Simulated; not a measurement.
# The substitutional impurity vanadium_Ca in CaC2 (C2/m) at charge −1, part 2 of 2

Wanted: the geometry of vanadium_Ca at charge −1 in CaC2 (C2/m), and the states that it brings. We take a cell of 144 host atoms with 1 Ca taken out and 1 V put in.

Plane-wave PAW DFT, PBEsol; relaxation and single points of a defect supercell at fixed charge in a uniform background.

So far: Set-up; Relaxation, PBEsol.

## Step 2: Relaxation, PBEsol (continued)

Level of this step: plane-wave PAW DFT, PBEsol; relaxation of all atoms of a defect supercell at fixed charge in a uniform background.

The steps of the relaxation:

| step | energy less that of the first step (eV) | largest force component (eV/Å) |
| --- | --- | --- |
| 1 | 0.0000 | 7.8147 |
| 2 | -10.1631 | 1.7248 |
| 3 | -11.4213 | 1.0204 |
| 4 | -11.8965 | 1.0259 |
| 5 | -11.9968 | 0.5163 |
| 6 | -12.0280 | 0.1133 |
| 7 | -12.0345 | 0.0571 |
| 8 | -12.0342 | 0.1171 |
| 9 | -12.0381 | 0.0205 |
| 10 | -12.0384 | 0.0081 |

Relaxation step 8 was tried and not accepted.

The atoms that moved most (Å, from the sites as typed, ahead of the random displacement, the mean shift of all atoms taken out):

| atom | dx | dy | dz | length |
| --- | --- | --- | --- | --- |
| C57 | 0.047 | -0.551 | 0.140 | 0.571 |
| C93 | 0.049 | 0.537 | 0.143 | 0.558 |
| C106 | 0.208 | 0.127 | 0.235 | 0.339 |
| C96 | 0.331 | 0.003 | -0.058 | 0.336 |
| C142 | 0.208 | -0.119 | 0.226 | 0.329 |
| C48 | -0.149 | -0.179 | -0.185 | 0.297 |
| C101 | 0.209 | 0.005 | -0.184 | 0.279 |
| C84 | -0.116 | 0.114 | -0.165 | 0.231 |

The largest force component ends at 0.0081 eV/Å, within the tolerance of 0.01 eV/Å. The energy fell by 12.04 eV, counted from the randomly displaced start.

Neighbours of V91 at the end:

| atom | distance (Å) |
| --- | --- |
| C96 | 2.056 |
| C93 | 2.065 |
| C57 | 2.066 |
| C48 | 2.442 |
| C84 | 2.506 |
| C89 | 2.667 |
| C94 | 2.716 |
| C53 | 2.728 |
| C45 | 2.778 |

## Step 3: Levels and charges at this geometry

This run also reports how far each state near the gap is spread, and the spin density at the nuclei.

qm1_M2.point/input.yaml

```yaml
crystal:
  checkpoint: "../qm1_M2.relax_smeared.run"
  host: checkpoint
total_charge: -1
basis:
  ecutwfc: 420
  xc_grid: 2
hamiltonian:
  xc: pbesol
kpoints:
  mp_grid: { grid: [1, 1, 1] }
magnetization:
  spin_polarized: true
  initial_magnetization: 2
  spin_locking: { lock_magnetization: hard }
scf:
  occupations: { method: fermi_dirac, width: 0.01 }
  max_iter: 80
output:
  forces: true
  eigenvalues: true
  charged_corrections:
    epsilon: [[4.32, 0.0, -0.05], [0.0, 3.7, 0.0], [-0.05, 0.0, 4.23]]
    static_epsilon: [[8.89, 0.0, 0.78], [0.0, 9.15, 0.0], [0.78, 0.0, 9.66]]
    defect_position: [0.550178, 0.467142, 0.623309]
  eigenstates: { localisation: true }
  populations: true
  efg: {}
  band_densities: [{ bands: [v1, v1] }, { bands: [c1, c1] }]
  write_density: true
  write_potential: true
  volumetric_format: npy
checkpoint:
  read: "../qm1_M2.relax_smeared.run"
  write: "../qm1_M2.point.run"
  compress: false
  write_wavefunctions: false
  write_every: 100000
```

The run is started by

```bash
$ dft run input.yaml --threads 4 --pin off --max-ram 15073MiB --backend cpu --events-out ev --progress --plain --runs-dir out
```

Numbers of over 12 decimals in the logs are rounded to 6 here.

The log of the run:

```text
[...]
crystal.checkpoint: the structure is that of <dir>, a `relax` run, at its step 10: its result, under pbesol at a charge of -1 e; 144 atoms read, 1 with a starting moment; crystal.structure_sha256 for this input is
[...]
Crystal: 144 atoms, lattice volume = 2253.043 Å³
Basis set: ecut = 420 eV, 44029 PW (Γ), exchange–correlation on 216×162×200 points (8 copies of the dense FFT grid, shifted against one another)
Bands: 579, of which v1, the nominal top of the filled ones, is band 434 counted from 1 (433 counted from 0)
Symmetry: 1 space group operations
[...]
k-points: 1
[...]
Stability of the state it starts from, as read at its close in the collinear treatment: not read negative (Ritz values of 1 − χ₀K, real part plus size of imaginary part, from 1.1 to 1.4, by its mixing steps under no symmetry); [...]
Starting moments: Σ|m| = 2 μB on 1 of 144 sites; this step starts from the density that it was given
[...]
SCF iter   1: F=—  HF=-110854.529804 eV  |F-HF|=—  |Δ(HF+E_count)|=         —  Δρ=8.99e-7 (↑8.99e-7 ↓8.60e-7)  dr2=6.98e-8  dr2_m=1.20e-9  M=2.000 μB ∫|m|=3.561 μB  β_m=0.30  ethr=2.55e-11  ⟨swp⟩=4.0  Hψ=2791  notcnv=0
[...]
SCF iter   2: F=-110854.529804 eV  HF=-110854.529804 eV  |F-HF|=9.11e-9  |Δ(HF+E_count)|=   3.46e-9  Δρ=6.32e-7 (↑6.32e-7 ↓5.76e-7)  dr2=2.79e-8  dr2_m=6.25e-10  M=2.000 μB ∫|m|=3.561 μB  ethr=8.04e-12  ⟨swp⟩=7.0  Hψ=4979  notcnv=0
SCF 1 converged in 2 iterations: F = -110854.529804 eV  dr2 = 2.79e-8
[...]
SCF converged after 2 iterations
[...]
Magnetization: 2.0000 μB (435.0000 up, 433.0000 down)
Absolute magnetization: 3.5728 μB (∫|ρ↑−ρ↓|, with the PAW one-centre terms)
[...]
Per-site moments (μB) at R_I (Å): [(-0.00209181, 1.046620), (-0.00160333, 1.043164), (0.000225349, 0.518426), [... 141 left out ...]
Free energy (F): -110854.529804 eV
[...]
Internal energy: -110854.529804 eV  (E = F + TS)
E sigma→0 (E₀):  -110854.529804 eV
Fermi energy:    6.561659 (↑ 6.431799, ↓ 6.706086) eV
[...]
--- Forces (eV/Å), atoms counted from 1 ---
  atom   1  Ca    -0.00014178    -0.00058932    -0.00065790
  atom   2  Ca    -0.00024110     0.00330682     0.00254325
  [... 42 atoms left out ...]
  atom  45  C     -0.00385254    -0.00369714    -0.00533230
  [... 2 atoms left out ...]
  atom  48  C     -0.00277421     0.00107558     0.00559792
  [... 4 atoms left out ...]
  atom  53  C      0.00617273     0.00157189    -0.00285554
  [... 3 atoms left out ...]
  atom  57  C     -0.00222418    -0.00297135    -0.00169711
  [... 26 atoms left out ...]
  atom  84  C     -0.00073765    -0.00247213     0.00365376
  [... 4 atoms left out ...]
  atom  89  C      0.00264223    -0.00200003    -0.00100541
  [... 1 atom left out ...]
  atom  91  V      0.00154773     0.00278974    -0.00060684
  [... 1 atom left out ...]
  atom  93  C      0.00171996     0.00191856    -0.00341741
  atom  94  C      0.00349820     0.00257346     0.00475870
  [... 1 atom left out ...]
  atom  96  C      0.00011167     0.00022605     0.00215410
  [... 48 atoms left out ...]
  max |Σ_I F_I| component: 1.94e-5 eV/Å
--- PAW observables at the nuclei: V_zz in 10²¹ V/m², potentials from the cell's mean, atoms counted from 1 ---
  [... 88 lines on atoms farther from the defect left out ...]
  atom  45  C  V_zz =    -6.417892   η = 0.0764   by run symmetry: allowed
            electrostatic potential = -414.125048 V   contact ρ = 863.766996 e/Å³   contact ρ_s (e/Å³): all electrons +0.005713, valence +0.010212
  [... 4 lines on atoms farther from the defect left out ...]
  atom  48  C  V_zz =    -6.544426   η = 0.0133   by run symmetry: allowed
[...]
atom  53  C  V_zz =    -6.723643   η = 0.1911   by run symmetry: allowed
[...]
atom  57  C  V_zz =    -5.794877   η = 0.0384   by run symmetry: allowed
[...]
atom  84  C  V_zz =    -6.610702   η = 0.0196   by run symmetry: allowed
[...]
atom  89  C  V_zz =    -6.696998   η = 0.1030   by run symmetry: allowed
[...]
atom  91  V  V_zz =    +2.544555   η = 0.7727   by run symmetry: allowed
[...]
atom  93  C  V_zz =    -5.849626   η = 0.0199   by run symmetry: allowed
[...]
atom  94  C  V_zz =    -6.421148   η = 0.0931   by run symmetry: allowed
[...]
atom  96  C  V_zz =    -5.804647   η = 0.0297   by run symmetry: allowed
[...]
F Makov-Payne    = n/a  (the rows are of the electrons' constant alone; dft place-levels tells what screens the charge)
[...]
--- Band table (eV) ---
[...]
--- Löwdin populations: 144 sites ---
  site symbol       q [e]    m [muB]
     0     Ca      8.3863    -0.0003
     1     Ca      8.3866    -0.0003
  [... 42 atoms left out ...]
    44      C      4.6676     0.0093
  [... 2 atoms left out ...]
    47      C      4.6618     0.0202
  [... 4 atoms left out ...]
    52      C      4.6739     0.0136
  [... 3 atoms left out ...]
    56      C      4.4745    -0.0669
  [... 26 atoms left out ...]
    83      C      4.6682     0.0109
  [... 4 atoms left out ...]
    88      C      4.6787     0.0134
  [... 1 atom left out ...]
    90      V     12.1020     2.1176
  [... 1 atom left out ...]
    92      C      4.4728    -0.0639
    93      C      4.6553    -0.0026
  [... 1 atom left out ...]
    95      C      4.4663    -0.0736
  [... 48 atoms left out ...]
  spilling = 0.013418 (of n_electrons = 868.000000)
--- Band densities, each state counted as filled ---
  window                                       electrons  max residual (eV)  cut levels
  bands: [v1, v1]                    1.000000 + 1.000000             3.3e-5           0
  bands: [c1, c1]                    1.000000 + 1.000000             3.1e-5           0
```

The job ended after 94 s (4 threads of Arm Neoverse V1, shared host; peak memory 5.9 GiB).

States next to the filling edge at the first k-point, on the run's own zero (eigenstates.tsv). The participation number counts the atoms that a state is spread over, of 144; bands count from 0.

| spin | band | energy (eV) | occupation | participation | largest share on | share |
| --- | --- | --- | --- | --- | --- | --- |
| down | 427 | 4.385 | 1.00 | 66.1 | C47 | 0.04 |
| down | 428 | 4.401 | 1.00 | 41.5 | C29 | 0.07 |
| down | 429 | 4.433 | 1.00 | 44.1 | C12 | 0.05 |
| down | 430 | 4.444 | 1.00 | 47.2 | C77 | 0.06 |
| down | 431 | 4.483 | 1.00 | 18.1 | C84 | 0.12 |
| down | 432 | 6.444 | 1.00 | 88.4 | V91 | 0.06 |
| down | 433 | 6.968 | 0.00 | 17.3 | V91 | 0.19 |
| down | 434 | 7.022 | 0.00 | 29.5 | V91 | 0.15 |
| down | 435 | 7.201 | 0.00 | 103.0 | C113 | 0.02 |
| down | 436 | 7.240 | 0.00 | 106.8 | C72 | 0.02 |
| down | 437 | 7.279 | 0.00 | 79.5 | V91 | 0.04 |
| up | 429 | 4.430 | 1.00 | 43.5 | C12 | 0.06 |
| up | 430 | 4.442 | 1.00 | 42.0 | C35 | 0.05 |
| up | 431 | 4.467 | 1.00 | 25.8 | C84 | 0.10 |
| up | 432 | 5.974 | 1.00 | 4.1 | V91 | 0.48 |
| up | 433 | 6.031 | 1.00 | 3.0 | V91 | 0.57 |
| up | 434 | 6.185 | 1.00 | 2.4 | V91 | 0.64 |
| up | 435 | 6.679 | 0.00 | 65.2 | V91 | 0.09 |
| up | 436 | 7.215 | 0.00 | 108.4 | C113 | 0.02 |
| up | 437 | 7.243 | 0.00 | 104.3 | C41 | 0.02 |
| up | 438 | 7.273 | 0.00 | 86.8 | C114 | 0.02 |
| up | 439 | 7.334 | 0.00 | 79.1 | C78 | 0.03 |

Under PBEsol at the zone centre alone, the highest filled state is spin down, spread over 88 of 144 atoms, and the lowest empty one, 0.23 eV above it, is spin up, spread over 65 of 144 atoms.

Löwdin populations of the atoms near the centre, and their excess over far atoms of the same element, which can also hold differences between inequivalent host sites (the log counts sites from 0):

| atom | distance from the centre (Å) | electrons | excess |
| --- | --- | --- | --- |
| V91 | 0.19 | 12.102 | - |
| C57 | 2.10 | 4.474 | -0.220 |
| C93 | 2.11 | 4.473 | -0.222 |
| C96 | 2.24 | 4.466 | -0.228 |
| C48 | 2.38 | 4.662 | -0.033 |
| C84 | 2.46 | 4.668 | -0.026 |
| C94 | 2.56 | 4.655 | -0.039 |
| C45 | 2.59 | 4.668 | -0.027 |

The largest moments in the atoms' spheres: V91 1.48, C142 0.04, C101 0.04, C106 0.03, C96 -0.02, C93 -0.02 μB.

Isotropic hyperfine couplings from the contact spin densities (Fermi contact term with core polarisation, no dipolar part), the largest:

| atom | isotope | distance from the centre (Å) | contact spin density (e/Å³) | A (MHz) |
| --- | --- | --- | --- | --- |
| V91 | 51V | 0.19 | -1.44 | -125.9 |
| C96 | 13C | 2.24 | -0.341 | -28.4 |
| C93 | 13C | 2.11 | -0.324 | -27.0 |
| C57 | 13C | 2.10 | -0.314 | -26.2 |
| C53 | 13C | 2.76 | 0.0750 | 6.2 |
| Ca104 | 43Ca | 4.53 | 0.227 | -5.1 |
| C89 | 13C | 2.70 | 0.0394 | 3.3 |
| C94 | 13C | 2.56 | 0.0217 | 1.8 |
| Ca92 | 43Ca | 4.01 | 0.0711 | -1.6 |
| C143 | 13C | 6.24 | 0.0170 | 1.4 |

Spin density in the bc plane at fractional x = 0.550, through the centre, with atoms of Ca and C and V within 0.45 Å of it.

Ten even steps from '0' (0.0 e/Å³) to '9' (1.4 e/Å³), each cell a mean:
```
0000000000000000000000000000000000
0000000000000000000000000000000000
0000000000000000000000000000000000
0000000000000000000000000000000000
0000000000000000000000000000000000
0000000000000000000000000000000000
0000000000000000000000000000000000
0000000000000000110000000000000000
0000000000000003861000000000000000
0000000000000027951000000000000000
0000000000000001100000000000000000
0000000000000000000000000000000000
0000000000000000000000000000000000
0000000000000000000000000000000000
0000000000000000000000000000000000
0000000000000000000000000000000000
0000000000000000000000000000000000
0000000000000000000000000000000000
0000000000000000000000000000000000
0000000000000000000000000000000000
0000000000000000000000000000000000
0000000000000000000000000000000000
0000000000000000000000000000000000
0000000000000000000000000000000000
```
Columns run along b (12.0 Å), rows up along c (14.7 Å). Atoms in or near the plane, at fractional coordinates: Ca at (0.13, 0.12), C at (0.06, 0.29), Ca at (0.14, 0.62), C at (0.05, 0.78), Ca at (0.47, 0.12), C at (0.39, 0.28), V at (0.48, 0.62), C at (0.40, 0.78), Ca at (0.80, 0.13), C at (0.72, 0.29), Ca at (0.80, 0.62).

Electrostatic potential energy in the bc plane at fractional x = 0.550, through the centre, with atoms of Ca and C and V within 0.45 Å of it. With pseudopotentials it is smooth inside the atoms' cores, unlike the true potential.

Ten even steps from '0' (-38 eV) to '9' (10 eV), each cell a mean:
```
9999999999999999999999999999999999
9999999999999999999999999999999999
9999999998999999999999999999999999
9999999999999999999999999999999999
9744899999998635899999998899999999
8634899999997315999998886789999999
9989999999988889999963478999999998
9997545789999997667865799875578999
9862001589999853333799998400047999
9851003799999733335899987200168999
9986678999999875578889998756799999
9999999998999999998779999999999899
9999999999999999999999999999999999
9999999999999999999999999999999999
9999999998999999999999999999999999
9998999999999999999999999899999999
9732799999998436999999984248999999
8635899999997447999999984369999999
9999999999989999999999999999999999
9987556899999986457899999864468999
9861001689999730004899998400027999
9840004899998610026999997300168999
9876678999999876689999998767899999
9999999998999999999989999999999889
```
Columns run along b (12.0 Å; values clipped at the 3rd and 97th percentile), rows up along c (14.7 Å). Atoms in or near the plane, at fractional coordinates: Ca at (0.13, 0.12), C at (0.06, 0.29), Ca at (0.14, 0.62), C at (0.05, 0.78), Ca at (0.47, 0.12), C at (0.39, 0.28), V at (0.48, 0.62), C at (0.40, 0.78), Ca at (0.80, 0.13), C at (0.72, 0.29), Ca at (0.80, 0.62).

Valence density in the bc plane at fractional x = 0.550, through the centre, with atoms of Ca and C and V within 0.45 Å of it. It is the smooth field of the valence electrons, not physical close to the nuclei.

Ten steps, logarithmic in the rise over the least value, from '0' (0 e/Å³) to '9' (10 e/Å³), each cell a mean:
```
1100001122221000001222210000012222
1000000111211000000112110000001222
0000000011100000000011000000000111
1123221000001223210000011111000000
2455421000013455421001223332100001
4454320001234554311123444432000012
3332110012334432112345543221000123
2113454312222113443444422234431122
0136887411111148996322112578852110
0147876311111269985321113688741111
1123432223322235543432211344322222
1100001233322111123443211000122332
2100000122221100012232210000012222
1000000011111000001111110000001111
0000100001100000000011000010000110
1233321000001233210000012333100000
2455431000123454310001234554200001
4454320001234554210012345542100012
3332110012333321100112333221100123
2113454211221124543112211245542112
0147886310001368875200002578863100
0257875211101368863111112678741111
1124432222211134321222211233212222
1100001233221000012333210000123332
```
Columns run along b (12.0 Å), rows up along c (14.7 Å). Atoms in or near the plane, at fractional coordinates: Ca at (0.13, 0.12), C at (0.06, 0.29), Ca at (0.14, 0.62), C at (0.05, 0.78), Ca at (0.47, 0.12), C at (0.39, 0.28), V at (0.48, 0.62), C at (0.40, 0.78), Ca at (0.80, 0.13), C at (0.72, 0.29), Ca at (0.80, 0.62).

From the caveats of place-levels on the PBEsol run of this state at the zone centre alone, each cut to its opening words:

- charge −1 (2 μB): it parts from the run at its places by a charge that spreads by about 3 Å along one vector (1.8 Å or more is wide), by its potential at epsilon [[4.32, 0, [...]
- charge −1 (2 μB): its only k-point is the zone centre, where a defect's energies can be off by tenths of an eV or more
- charge −1 (2 μB): flagged: stability check not made

## Step 4: Summary of results

* charge: −1
* total moment: 2.00 μB, locked in the input
* energy gained in the first finished relaxation of this state as set up: 12.04 eV, from the randomly displaced start
* largest displacement from the ideal sites: 0.57 Å
* neighbours of V91: C 2.06, C 2.06, C 2.07, C 2.44, C 2.51, C 2.67, C 2.72 Å
* move of V91 off its site: 0.18 Å
* highest filled state at the first k-point: spin down, spread over 88 of 144 atoms
* lowest empty state at the first k-point: 0.23 eV above it, spin up, spread over 65 of 144 atoms
* largest moment in an atom's sphere: 1.48 μB on V91

In words: At charge −1 the cell relaxes by 12.04 eV from its start (a figure that depends in part on that start) in its first finished relaxation; after the last one (PBEsol) atoms stand up to 0.57 Å from the ideal sites; at the first k-point the highest filled state is spread over 88 of 144 atoms and the lowest empty one lies 0.23 eV above it. place-levels (PBEsol) holds charge −1 at 2 μB (lowest) and 0 μB (0.32 eV over the lowest). The energy fell by 12.038 eV from the randomly displaced start; against the sites as typed, C57 ends farthest off, by 0.57 Å, once the mean shift is taken out. Against a neutral run at the same places, place-levels reads the difference in charge as wide (2.99 Å where it is widest against the cell, wide from 1.76 Å); the carrier so read can be that of either run. Limits: sampling at the zone centre alone can move energies of charged and open-shell states by tenths of an eV or more in cells of this size; PBEsol makes the gap too small and tends to spread out bound carriers.

[Logs are printed without paths, hosts, clocks, repeated set-up lines and the standing remarks that a program may print on its own settings, such as how far it seeks lower states.]

[Hosts, paths, dates, database ids (printed as entryN), source tags and the programs' standing remarks are cut or masked in the printed files.]

[A defect's name tells the site on which it was built; relaxed atoms can leave that site.]

[For some hosts the program warned that the k-mesh of the response run may be too coarse for force constants and the static dielectric constant; such warnings are not shown here.]
